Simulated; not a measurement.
# Polarisability and absorbance of two-dimensional TeMoS (model structure)

Aim: how much light one layer of TeMoS (model structure) absorbs, and at which energies. The structure is a model built here, which may or may not match a known phase.

Program: an electronic-structure code. Level of theory: DFT, PBE, plane-wave PAW, default files, scalar-relativistic, independent-particle optical response without local fields. Results are calculated unless marked as measured.

### Step 1. The structure

The cell holds 3 atoms: 1 Te, 1 Mo and 1 S. Cell: a = 3.392 Å, b = 3.392 Å, c = 30.487 Å, α = 90.0°, β = 90.0°, γ = 120.0°. All Se replaced by Te in a single layer of MoSeS. Vacuum lies along c. The height across the vacuum is the one that the program set for its solve, not the one typed.

### Step 2. Relaxation

The structure was built or cut out here, so it is relaxed before any spectrum is computed.

This step: DFT, PBE, plane-wave PAW, default files, scalar-relativistic, relaxation.

input.yaml

```yaml
crystal:
  lattice:
    - [3.39153674, 0.0, 0.0]
    - [-1.69576837, 2.93715698, 0.0]
    - [0.0, 0.0, 19.20653151]
  atoms:
    - { symbol: Te, position: [0.66666667, 0.33333333, 0.41295691] }
    - { symbol: Mo, position: [0.0, 0.0, 0.50465581] }
    - { symbol: S, position: [0.66666667, 0.33333333, 0.58704309] }
  periodic: [true, true, false]
kpoints:
  mp_grid: { grid: [9, 9, 1] }
scf:
  occupations: { method: fermi_dirac, width: 0.05 }
hamiltonian:
  xc: pbe
  pseudopotentials: { kind: paw }
output:
  forces: true
  stress: true
relax:
  f_tol: 0.02
  max_steps: 50
  cell: {}
```

Run with:

```
dft run input.yaml --threads 4 --pin off --max-ram 8192MiB --backend cpu --events-out ev --progress --plain --runs-dir out
```

Numbers of over 12 decimals in the logs are rounded to 6 here.

The log of the run:

```text
Warning: crystal.periodic: the lattice vector that does not repeat stood 0.000° off the slab's normal, 19.207 Å along it as the deck builds it. The run solves the slab on a vector along the normal, 30.487 Å long, with every atom where it was (on the deck's vector they left 15.86 Å outside them, and the widest stretch free of ions among them is 1.76 Å). A fractional position that the run reports is one of the run's ce [...]
crystal.periodic: the lattice vector that does not repeat stood 0.000° off the slab's normal, 19.207 Å along it as the deck builds it. The run solves the slab on a vector along the normal, 30.487 Å long, with every atom where it was (on the deck's vector they left 15.86 Å outside them, and the widest stretch free of ions among them is 1.76 Å). A fractional position that the run reports is one of the run's cell, which [...]
Engine: dft, x86_64-unknown-linux-gnu
Pseudopotentials: kind: paw
Pseudopotential: Te, paw, valence charge 16, recommended cutoff 420 eV (normal), Te.paw
Pseudopotential: Mo, paw, valence charge 14, recommended cutoff 420 eV (normal), Mo.paw
Pseudopotential: S, paw, valence charge 6, recommended cutoff 420 eV (normal), S.paw
Functional definition: PBE
  parameter kappa = 0.804
  parameter beta = 0.066725
  exchange = pbe_x(kappa = kappa, mu = beta*pi^2/3)
  correlation = pbe_c(beta = beta)
Crystal: 3 atoms, lattice volume = 303.697 Å³
Basis set: ecut = 420 eV, 5957 PW (Γ), exchange–correlation on 48×48×432 points (8 copies of the dense FFT grid, shifted against one another)
Bands: 22, of which v1, the nominal top of the filled ones, is band 18 counted from 1 (17 counted from 0)
Symmetry: 6 space group operations
Space group: P3m1 (ITA 156), of the structure as read, at distance tolerance 6.7e-5 Å
k-points: 12 of 81 (time reversal used)
Non-local potential: Te, projectors of the file, l = 0: 2, l = 1: 2, l = 2: 2, l = 3: 2
Non-local potential: Mo, projectors of the file, l = 0: 3, l = 1: 2, l = 2: 2, l = 3: 1
Non-local potential: S, projectors of the file, l = 0: 2, l = 1: 2, l = 2: 2
PAW form: soft (Blöchl's): semilocal exchange-correlation on the pseudo side does not see the compensation charge
PAW one-centre angular grid: Te, 590 points (default); XC on 64 Gauss nodes
PAW one-centre angular grid: Mo, 590 points (default); XC on 64 Gauss nodes
PAW one-centre angular grid: S, 110 points (default); XC on 64 Gauss nodes
Initial density: superposition of atomic densities (neutral atoms: chi_scale 0, normalization atom), corrected by the library's trained network
Initial wavefunctions: pseudopotential atomic-orbital guess
Functional: x = pbe(κ = 0.804, μ = 0.219515), c = pbe(β = 0.066725)
SCF iter   1: F=—  HF=-12839.376261 eV  |F-HF|=—  |Δ(HF+E_count)|=         —  Δρ=2.65e-3  dr2=8.51e-2  ethr=1.77e-3  ⟨swp⟩=16.2  Hψ=2383  notcnv=0
preconditioner: auto → Resta (q_TF=auto, 1.912 Å⁻¹)  ε∞=2.6  [insulator: Δε(μ)=1.311 eV  Ē_g=7.219 eV  σ=0.050 eV  W_gap=1.00  n_scr=18 (ndim 8)  ℏωp=9.0 eV  f_vac=0.760  D(μ)=0.00/eV (n_scr^D=0)  ε∞_Penn≈2.6  vacuum switching on, ρ_ref=3.8e-3 e/Å³]
SCF iter   2: F=—  HF=-12839.391243 eV  |F-HF|=—  |Δ(HF+E_count)|=   1.50e-2  Δρ=2.55e-3  dr2=1.90e-1  ethr=2.37e-4  ⟨swp⟩=4.2  Hψ=624  notcnv=0
SCF iter   3: F=—  HF=-12839.375738 eV  |F-HF|=—  |Δ(HF+E_count)|=   1.55e-2  Δρ=1.38e-3  dr2=9.77e-3  ethr=2.37e-4  ⟨swp⟩=2.8  Hψ=367  notcnv=0
SCF iter   4: F=—  HF=-12839.378125 eV  |F-HF|=—  |Δ(HF+E_count)|=   2.39e-3  Δρ=4.03e-4  dr2=1.89e-3  ethr=2.71e-5  ⟨swp⟩=3.2  Hψ=472  notcnv=0
SCF iter   5: F=—  HF=-12839.378025 eV  |F-HF|=—  |Δ(HF+E_count)|=   9.97e-5  Δρ=2.09e-4  dr2=5.87e-4  ethr=5.25e-6  ⟨swp⟩=2.8  Hψ=386  notcnv=0
SCF iter   6: F=—  HF=-12839.377961 eV  |F-HF|=—  |Δ(HF+E_count)|=   6.41e-5  Δρ=1.09e-4  dr2=8.56e-5  ethr=1.63e-6  ⟨swp⟩=2.1  Hψ=331  notcnv=0
SCF iter   7: F=—  HF=-12839.377969 eV  |F-HF|=—  |Δ(HF+E_count)|=   7.65e-6  Δρ=1.02e-4  dr2=8.18e-5  ethr=2.38e-7  ⟨swp⟩=2.9  Hψ=541  notcnv=0
SCF iter   8: F=—  HF=-12839.377956 eV  |F-HF|=—  |Δ(HF+E_count)|=   1.33e-5  Δρ=4.46e-5  dr2=1.77e-5  ethr=2.27e-7  ⟨swp⟩=2.5  Hψ=468  notcnv=0
SCF iter   9: F=—  HF=-12839.377953 eV  |F-HF|=—  |Δ(HF+E_count)|=   2.41e-6  Δρ=6.72e-6  dr2=9.21e-7  ethr=4.92e-8  ⟨swp⟩=2.7  Hψ=525  notcnv=0
SCF iter  10: F=-12839.377953 eV  HF=-12839.377953 eV  |F-HF|=1.88e-8  |Δ(HF+E_count)|=   1.32e-7  Δρ=2.96e-6  dr2=2.73e-8  ethr=2.78e-10  ⟨swp⟩=5.9  Hψ=1548  notcnv=0
SCF 1 converged in 10 iterations: F = -12839.377953 eV  dr2 = 2.73e-8
  greatest PAW one-centre occupation: 0.998 electrons in one spin orbital (limit 2), on the Mo atom at site 1 (counted from 0), in its partial waves of l = 0
relax step   1: F+E_penalty+E_count = -12839.37795305 eV  Δ(F+E_penalty+E_count) = +0.000e0 eV  max|allowed force component| = 3.042e0 eV/Å  Δτ_max = 0.0000 Å  P = +0.094 N/m  Ω = 303.697 Å³  fix = [c, alpha, beta]  reactions: c +0.000 N/m  (10 SCF iters, dr2 threshold 1.00e-7 eV, accepted)
Crystal: 3 atoms, lattice volume = 301.872 Å³
Basis set: ecut = 420 eV, 5921 PW (Γ), exchange–correlation on 48×48×432 points (8 copies of the dense FFT grid, shifted against one another)
Initial density: handed on by an earlier stage of this run
Initial wavefunctions: those handed on with the density
iter 1 solved again at ethr=6.98e-4 eV; its pass at ethr=3.10e-3 eV (dr2=2.51e-1 eV) is discarded
SCF iter   1: F=—  HF=-12839.337657 eV  |F-HF|=—  |Δ(HF+E_count)|=         —  Δρ=7.38e-3  dr2=2.51e-1  ethr=6.98e-4  ⟨swp⟩=1.7  Hψ=2252  notcnv=0
preconditioner: auto → Resta (q_TF=auto, 1.914 Å⁻¹)  ε∞=2.6  [insulator: Δε(μ)=0.502 eV  Ē_g=7.079 eV  σ=0.050 eV  W_gap=0.98  n_scr=18 (ndim 8)  ℏωp=9.1 eV  f_vac=0.751  D(μ)=0.03/eV (n_scr^D=0)  ε∞_Penn≈2.6  vacuum switching on, ρ_ref=3.6e-3 e/Å³]
SCF iter   2: F=—  HF=-12839.332647 eV  |F-HF|=—  |Δ(HF+E_count)|=   5.01e-3  Δρ=4.60e-3  dr2=3.68e-1  ethr=6.97e-4  ⟨swp⟩=3.8  Hψ=518  notcnv=0
preconditioner: auto → LDOS  [insulator: Δε(μ)=0.239 eV  Ē_g=6.957 eV  σ=0.050 eV  W_gap=0.74  n_scr=18 (ndim 8)  ℏωp=9.1 eV  f_vac=0.751  D(μ)=0.36/eV (n_scr^D=4)  ε∞_Penn≈2.7  β→1.0]
SCF iter   3: F=—  HF=-12839.304859 eV  |F-HF|=—  |Δ(HF+E_count)|=   2.78e-2  Δρ=1.65e-3  dr2=1.99e-2  ethr=6.97e-4  ⟨swp⟩=3.1  Hψ=479  notcnv=0
SCF iter   4: F=—  HF=-12839.305447 eV  |F-HF|=—  |Δ(HF+E_count)|=   5.87e-4  Δρ=8.88e-4  dr2=5.07e-3  ethr=5.53e-5  ⟨swp⟩=2.8  Hψ=467  notcnv=0
SCF iter   5: F=—  HF=-12839.305091 eV  |F-HF|=—  |Δ(HF+E_count)|=   3.56e-4  Δρ=2.90e-4  dr2=8.87e-4  ethr=1.41e-5  ⟨swp⟩=2.9  Hψ=398  notcnv=0
[...]
Crystal: 3 atoms, lattice volume = 303.422 Å³
iter 1 solved again at ethr=1.63e-4 eV; its pass at ethr=3.10e-3 eV (dr2=5.87e-2 eV) is discarded
SCF iter   1: F=—  HF=-12839.572049 eV  |F-HF|=—  |Δ(HF+E_count)|=         —  Δρ=4.11e-3  dr2=6.15e-2  ethr=1.63e-4  ⟨swp⟩=2.4  Hψ=2118  notcnv=0
preconditioner: auto → Resta (q_TF=auto, 1.912 Å⁻¹)  ε∞=2.6  [insulator: Δε(μ)=0.797 eV  Ē_g=7.182 eV  σ=0.050 eV  W_gap=1.00  n_scr=18 (ndim 8)  ℏωp=9.0 eV  f_vac=0.760  D(μ)=0.00/eV (n_scr^D=0)  ε∞_Penn≈2.6  vacuum switching on, ρ_ref=3.7e-3 e/Å³]
SCF iter   2: F=—  HF=-12839.569605 eV  |F-HF|=—  |Δ(HF+E_count)|=   2.44e-3  Δρ=2.81e-3  dr2=4.65e-2  ethr=1.63e-4  ⟨swp⟩=2.9  Hψ=491  notcnv=0
SCF iter   3: F=—  HF=-12839.564323 eV  |F-HF|=—  |Δ(HF+E_count)|=   5.28e-3  Δρ=1.54e-3  dr2=7.24e-3  ethr=1.29e-4  ⟨swp⟩=2.4  Hψ=405  notcnv=0
SCF iter   4: F=—  HF=-12839.564222 eV  |F-HF|=—  |Δ(HF+E_count)|=   1.01e-4  Δρ=5.53e-4  dr2=3.77e-3  ethr=2.01e-5  ⟨swp⟩=2.8  Hψ=509  notcnv=0
SCF iter   5: F=—  HF=-12839.563987 eV  |F-HF|=—  |Δ(HF+E_count)|=   2.35e-4  Δρ=2.63e-4  dr2=1.89e-4  ethr=1.05e-5  ⟨swp⟩=2.2  Hψ=354  notcnv=0
SCF iter   6: F=—  HF=-12839.563974 eV  |F-HF|=—  |Δ(HF+E_count)|=   1.31e-5  Δρ=7.66e-5  dr2=2.93e-5  ethr=5.25e-7  ⟨swp⟩=4.2  Hψ=624  notcnv=0
SCF iter   7: F=—  HF=-12839.563913 eV  |F-HF|=—  |Δ(HF+E_count)|=   6.05e-5  Δρ=2.39e-5  dr2=3.09e-6  ethr=8.13e-8  ⟨swp⟩=2.2  Hψ=375  notcnv=0
SCF iter   8: F=—  HF=-12839.563906 eV  |F-HF|=—  |Δ(HF+E_count)|=   7.52e-6  Δρ=4.37e-6  dr2=1.19e-7  ethr=8.58e-9  ⟨swp⟩=3.1  Hψ=503  notcnv=0
SCF iter   9: F=—  HF=-12839.563906 eV  |F-HF|=—  |Δ(HF+E_count)|=   5.25e-8  Δρ=1.30e-6  dr2=8.82e-9  ethr=3.32e-10  ⟨swp⟩=3.5  Hψ=624  notcnv=0
SCF iter  10: F=—  HF=-12839.563906 eV  |F-HF|=—  |Δ(HF+E_count)|=   9.29e-9  Δρ=5.04e-7  dr2=1.27e-9  ethr=2.45e-11  ⟨swp⟩=3.1  Hψ=553  notcnv=0
SCF iter  11: F=—  HF=-12839.563906 eV  |F-HF|=—  |Δ(HF+E_count)|=  9.06e-10  Δρ=9.53e-8  dr2=4.15e-11  ethr=3.52e-12  ⟨swp⟩=4.1  Hψ=629  notcnv=0
SCF iter  12: F=-12839.563906 eV  HF=-12839.563906 eV  |F-HF|=3.64e-12  |Δ(HF+E_count)|=  3.60e-10  Δρ=2.98e-8  dr2=5.86e-12  ethr=1.00e-12  ⟨swp⟩=10.8  Hψ=1749  notcnv=0
SCF 3 converged in 12 iterations: F = -12839.563906 eV  dr2 = 5.86e-12
relax step   3: F+E_penalty+E_count = -12839.56390562 eV  Δ(F+E_penalty+E_count) = -1.860e-1 eV  max|allowed force component| = 2.690e-1 eV/Å  Δτ_max = 0.0922 Å  P = -1.024 N/m  Ω = 303.422 Å³  energy of the carried Pulay correction = +9.469e-6 eV  fix = [c, alpha, beta]  reactions: c -0.000 N/m  (12 SCF iters, accepted)
[...]
relax step   4: F+E_penalty+E_count = -12839.56945696 eV  Δ(F+E_penalty+E_count) = -5.551e-3 eV  max|allowed force component| = 8.187e-2 eV/Å  Δτ_max = 0.0108 Å  P = -0.076 N/m  Ω = 299.045 Å³  energy of the carried Pulay correction = +1.611e-4 eV  fix = [c, alpha, beta]  reactions: c -0.000 N/m  (7 SCF iters, dr2 threshold 3.00e-7 eV, accepted)
[...]
relax step   5: F+E_penalty+E_count = -12839.56977593 eV  Δ(F+E_penalty+E_count) = -3.190e-4 eV  max|allowed force component| = 2.634e-2 eV/Å  Δτ_max = 0.0071 Å  P = +0.050 N/m  Ω = 299.312 Å³  energy of the carried Pulay correction = +1.518e-4 eV  fix = [c, alpha, beta]  reactions: c +0.000 N/m  (7 SCF iters, dr2 threshold 3.00e-7 eV, accepted)
[...]
relax step   6: F+E_penalty+E_count = -12839.56980651 eV  Δ(F+E_penalty+E_count) = -3.058e-5 eV  max|allowed force component| = 4.900e-4 eV/Å  Δτ_max = 0.0015 Å  P = -0.001 N/m  Ω = 299.350 Å³  energy of the carried Pulay correction = +1.505e-4 eV  fix = [c, alpha, beta]  reactions: c -0.000 N/m  (5 SCF iters, dr2 threshold 4.33e-8 eV, accepted)
Initial wavefunctions: pseudopotential atomic-orbital guess (no wavefunctions were taken with the density)
iter 1 solved again at ethr=1.07e-7 eV; its pass at ethr=3.10e-3 eV (dr2=3.83e-5 eV) is discarded
SCF iter   1: F=—  HF=-12839.569717 eV  |F-HF|=—  |Δ(HF+E_count)|=         —  Δρ=8.89e-6  dr2=6.38e-8  ethr=1.07e-7  ⟨swp⟩=6.8  Hψ=3594  notcnv=0
SCF iter   2: F=—  HF=-12839.569670 eV  |F-HF|=—  |Δ(HF+E_count)|=   4.71e-5  Δρ=4.69e-6  dr2=7.78e-8  ethr=1.77e-10  ⟨swp⟩=4.6  Hψ=786  notcnv=0
SCF iter   3: F=—  HF=-12839.569670 eV  |F-HF|=—  |Δ(HF+E_count)|=   1.53e-8  Δρ=3.80e-6  dr2=1.59e-7  ethr=1.77e-10  ⟨swp⟩=2.8  Hψ=459  notcnv=0
SCF iter   4: F=—  HF=-12839.569670 eV  |F-HF|=—  |Δ(HF+E_count)|=   9.69e-9  Δρ=1.01e-6  dr2=2.98e-9  ethr=1.77e-10  ⟨swp⟩=2.7  Hψ=333  notcnv=0
SCF iter   5: F=—  HF=-12839.569670 eV  |F-HF|=—  |Δ(HF+E_count)|=  7.89e-10  Δρ=5.10e-7  dr2=8.36e-10  ethr=8.28e-12  ⟨swp⟩=3.8  Hψ=535  notcnv=0
SCF iter   6: F=—  HF=-12839.569670 eV  |F-HF|=—  |Δ(HF+E_count)|=  3.67e-10  Δρ=2.18e-7  dr2=9.92e-11  ethr=2.32e-12  ⟨swp⟩=2.8  Hψ=462  notcnv=0
SCF iter   7: F=-12839.569670 eV  HF=-12839.569670 eV  |F-HF|=8.73e-11  |Δ(HF+E_count)|=  2.15e-10  Δρ=5.35e-8  dr2=1.28e-11  ethr=1.00e-12  ⟨swp⟩=9.5  Hψ=1924  notcnv=0
SCF 7 converged in 7 iterations: F = -12839.569670 eV  dr2 = 1.28e-11
relax step   7: F+E_penalty+E_count = -12839.56966986 eV  Δ(F+E_penalty+E_count) = +1.366e-4 eV  max|allowed force component| = 4.619e-4 eV/Å  Δτ_max = 0.0000 Å  P = -0.001 N/m  Ω = 299.350 Å³  fix = [c, alpha, beta]  reactions: c -0.000 N/m  stress off target by 1.31e-3 N/m on what of the cell is left free  SCF on the basis re-selected at this cell (its energy is not comparable with the rows above)  (7 SCF iters)
basis re-selected at this cell: Δ(F+E_penalty+E_count) = +1.366e-4 eV, ΔP = -0.000 N/m vs the last step (what re-selecting the basis moved, of the pressure what is left beyond the Pulay correction that the steps carried, after the strain that the cell walked since its last selection, with what the two solves' SCF thresholds leave and, on support functions, any second-order correction that the steps lacked; it is no m [...]
SCF converged after 7 iterations
Free energy (F): -12839.569670 eV
Harris-Foulkes:  -12839.569670 eV  (|F-HF|=8.73e-11)
Internal energy: -12839.569667 eV  (E = F + TS)
E sigma→0 (E₀):  -12839.569668 eV
Entropy (-TS):   -0.000003 eV (-0.001 meV/atom)
Fermi energy:    -4.617436 eV
--- Per-component energies (eV) ---
  E_band       = -974.170759
  E_kinetic    = 728.677414
  E_local      = -74453.167473  (includes V_loc(G=0)·N_el)
  E_nonlocal   = -138.678347
  E_hartree    = 36919.432272
  E_xc         = -404.993440
  E_vxc        = -420.753118  (∫ρ·V_xc dr)
  E_paw        = -8464.140243  (= ΣΔE_a)
  E_vpaw       = -529.112936  (= ΣTr[D̂ρ^β])
  E_aug_tail   = -0.000135  (compensation charges beyond the density's cutoff)
  E_ewald      = 32973.300285
  E_smearing   = -0.000003  (= −TS)
  E_closure    = 0.000000  (closes the sum)
  Σ components = -12839.569670   (vs F -12839.569670, Δ=0.00e0)
--- Forces (eV/Å), atoms counted from 1 ---
  atom   1  Te     0.00000000    -0.00000000    -0.00002399
  atom   2  Mo     0.00000000     0.00000000     0.00046208
  atom   3  S     -0.00000000    -0.00000000    -0.00043744
  max |Σ_I F_I| component: 6.48e-7 eV/Å
--- 2D stress c σ (N/m, compression-positive) ---
       -0.001311       0.000000      -0.000000
        0.000000      -0.001311      -0.000000
       -0.000000      -0.000000      -0.000000
  P = ½ c Tr σ = -0.0013 N/m
--- Relaxed structure (6 steps of the walk, 5 accepted, 1 SCFs on fresh bases) ---
  F+E_penalty+E_count = -12839.56966986 eV   max|allowed force component| = 4.619e-4 eV/Å   (the final SCF, on the basis selected at the relaxed cell)
  cell:  # Å, volume = 299.3498 Å³
    - [3.367174, -9.016046817541278e-19, 0]
    - [-1.683587, 2.916058, 0]
    - [0, 0, 30.487183]
  atoms:
    - { symbol: Te, position: [0.666667, 0.333333, 0.258247] }
    - { symbol: Mo, position: [5.2103951021365715e-17, 2.4671622953265834e-17, 0.320693] }
    - { symbol: S, position: [0.666667, 0.333333, 0.368974] }
```

The job ended after 8.3 s (4 threads of Intel Xeon 6975P-C (Granite Rapids), shared host; peak memory 0.66 GiB).

With the open boundary the program solves in a cell lengthened to 30.5 Å along the normal; volumes below are of that cell.

Step by step:

```csv
step,energy less that of the first step (eV),largest force component (eV/Å),volume (Å³)
1,0.0000,3.0417,303.70
2,0.0729,2.2557,301.87
3,-0.1860,0.2690,303.42
4,-0.1915,0.0819,299.04
5,-0.1918,0.0263,299.31
6,-0.1919,0.0005,299.35
7*,-0.1917,0.0005,299.35
```

Relaxation steps marked * repeat the geometry before them on a plane-wave basis chosen anew for their cell, so energy and pressure can jump there. Relaxation step 2 was tried and not accepted.

Forces are held to the 6 operations that the run works with; a distortion that breaks them can't arise in this run.

```
cell as run  before  after  change
      a (Å)   3.392  3.367  -0.7 %
      b (Å)   3.392  3.367  -0.7 %
```

The atoms that moved most (Å, along periodic axes as changes of fractional coordinates times the final cell, across vacuum about the mean position):

```csv
atom,dx,dy,dz,length
Mo2,0.000,0.000,0.084,0.084
Te1,0.000,0.000,-0.058,0.058
S3,0.000,0.000,-0.026,0.026
```

The relaxed structure:

```xyz
3
Lattice="3.3672 0.0000 0.0000 -1.6836 2.9161 0.0000 0.0000 0.0000 30.4872" Properties=species:S:1:pos:R:3
Te    1.6836    0.9720    7.8732
Mo    0.0000    0.0000    9.7770
S     1.6836    0.9720   11.2490
```

The relaxation ends with a largest force component of 4.6e-4 eV/Å.

### Step 3. Ground state and bands

First the ground state: is it a metal or has it a gap?

This step: DFT, PBE, plane-wave PAW, default files, scalar-relativistic, ground state.

input.yaml

```yaml
crystal:
  lattice:
    - [3.367173944, 0.0, 0.0]
    - [-1.683586972, 2.9160581745, 0.0]
    - [0.0, 0.0, 30.4871834033]
  atoms:
    - { symbol: Te, position: [0.6666666667, 0.3333333333, 0.258246725] }
    - { symbol: Mo, position: [0.0, 0.0, 0.3206928729] }
    - { symbol: S, position: [0.6666666667, 0.3333333333, 0.3689741153] }
  periodic: [true, true, false]
kpoints:
  mp_grid: { grid: [9, 9, 1] }
  band_path:
    path:
      - [0.0, 0.0, 0.0]
      - [0.5, 0.0, 0.0]
      - [0.33333333, 0.33333333, 0.0]
      - [0.0, 0.0, 0.0]
    npoints: 20
scf:
  occupations: { method: fermi_dirac, width: 0.05 }
  n_extra_bands: 7
hamiltonian:
  xc: pbe
  pseudopotentials: { kind: paw }
output:
  forces: true
  stress: true
  populations: true
  write_bands: true
```

The log of the run:

```text
[...]
Crystal: 3 atoms, lattice volume = 299.350 Å³
Basis set: ecut = 420 eV, 5897 PW (Γ), exchange–correlation on 48×48×432 points (8 copies of the dense FFT grid, shifted against one another)
Bands: 25, of which v1, the nominal top of the filled ones, is band 18 counted from 1 (17 counted from 0)
Symmetry: 6 space group operations
[...]
k-points: 12 of 81 (time reversal used)
[...]
SCF iter   1: F=—  HF=-12839.562089 eV  |F-HF|=—  |Δ(HF+E_count)|=         —  Δρ=2.58e-3  dr2=2.60e-2  ethr=1.77e-3  ⟨swp⟩=16.8  Hψ=2681  notcnv=0
[...]
SCF iter   9: F=-12839.569670 eV  HF=-12839.569670 eV  |F-HF|=9.46e-9  |Δ(HF+E_count)|=   2.92e-7  Δρ=1.59e-6  dr2=8.87e-9  ethr=2.78e-10  ⟨swp⟩=20.2  Hψ=1858  notcnv=0
SCF 1 converged in 9 iterations: F = -12839.569670 eV  dr2 = 8.87e-9
[...]
NSCF: frozen V_eff on 61 k-points
SCF converged after 9 iterations
Free energy (F): -12839.569670 eV
[...]
Internal energy: -12839.569667 eV  (E = F + TS)
E sigma→0 (E₀):  -12839.569668 eV
Entropy (-TS):   -0.000003 eV (-0.001 meV/atom)
Fermi energy:    -4.617408 eV
[...]
--- Forces (eV/Å), atoms counted from 1 ---
  atom   1  Te    -0.00000000    -0.00000000     0.00000312
  atom   2  Mo    -0.00000000     0.00000000     0.00046304
  atom   3  S      0.00000000    -0.00000000    -0.00045112
  max |Σ_I F_I| component: 1.50e-5 eV/Å
--- 2D stress c σ (N/m, compression-positive) ---
       -0.001307      -0.000000      -0.000000
       -0.000000      -0.001307      -0.000000
        0.000000       0.000000       0.000000
  P = ½ c Tr σ = -0.0013 N/m
--- Band table (eV; the first three rows and the last of 12) ---
  k-point 0: bands = [... 14 lower, -7.6490, -6.1724, -6.1724, -5.1125, -2.6684, -2.6684, -1.6365, -1.6365, ... 3 higher]
  k-point 1: bands = [... 14 lower, -7.5299, -6.4113, -6.3071, -5.1930, -2.8787, -2.6041, -2.5694, -1.8291, ... 3 higher]
  k-point 2: bands = [... 14 lower, -7.8119, -6.8854, -6.3860, -5.6424, -3.6997, -2.9352, -2.6838, -1.7610, ... 3 higher]
  k-point 11: bands = [... 14 lower, -8.5994, -8.2785, -7.2282, -5.5126, -4.1105, -3.0361, -2.3803, -1.0901, ... 3 higher]
  the weakly bound empty levels are not read free of the cell's end (no_gap_told)
--- Löwdin populations: 3 sites ---
  site symbol       q [e]
     0     Te     15.8762
     1     Mo     13.8311
     2      S      6.0870
  spilling = 0.005714 (of n_electrons = 36.000000)
```

Wall time 3.7 s (4 threads); peak memory 0.75 GiB; 14 s of CPU time.

This step gave:

- free energy: -12839.5697 eV
- Fermi energy: -4.617 eV
- gap by band count: 1.002 eV
- electrons: 36
- symmetry operations: 6
- gap on the path: 1.002 eV
- least direct gap on the path: 1.402 eV

There is a gap, 1.00 eV on the path, so no carriers' term is needed.

The electronic bands at the labelled points (eV, zero at the Fermi level; v1 is the highest filled band, c1 the lowest empty one):

| point | v4 | v3 | v2 | v1 | c1 | c2 | c3 | c4 |
| --- | --- | --- | --- | --- | --- | --- | --- | --- |
| Γ | -3.03 | -1.55 | -1.55 | -0.49 | 1.95 | 1.95 | 2.98 | 2.98 |
| halfway | -3.23 | -2.35 | -1.73 | -1.17 | 0.82 | 1.55 | 2.03 | 2.92 |
| M | -3.60 | -2.57 | -1.30 | -1.21 | 1.04 | 1.19 | 2.54 | 3.16 |
| halfway | -3.71 | -2.96 | -2.51 | -0.94 | 0.82 | 1.55 | 2.23 | 2.93 |
| K | -3.98 | -3.66 | -2.61 | -0.90 | 0.51 | 1.58 | 2.24 | 3.53 |
| halfway | -3.56 | -2.35 | -2.12 | -1.03 | 0.63 | 1.31 | 1.83 | 2.93 |
| Γ | -3.03 | -1.55 | -1.55 | -0.49 | 1.95 | 1.95 | 2.98 | 2.98 |

(Continued in part 2 of 2.)

[Logs are printed without paths, hosts, clocks, repeated set-up lines and the standing remarks that a program may print on its own settings, such as how far it seeks lower states.]

[Hosts, paths, dates, database ids (printed as entryN), source tags and the programs' standing remarks are cut or masked in the printed files.]
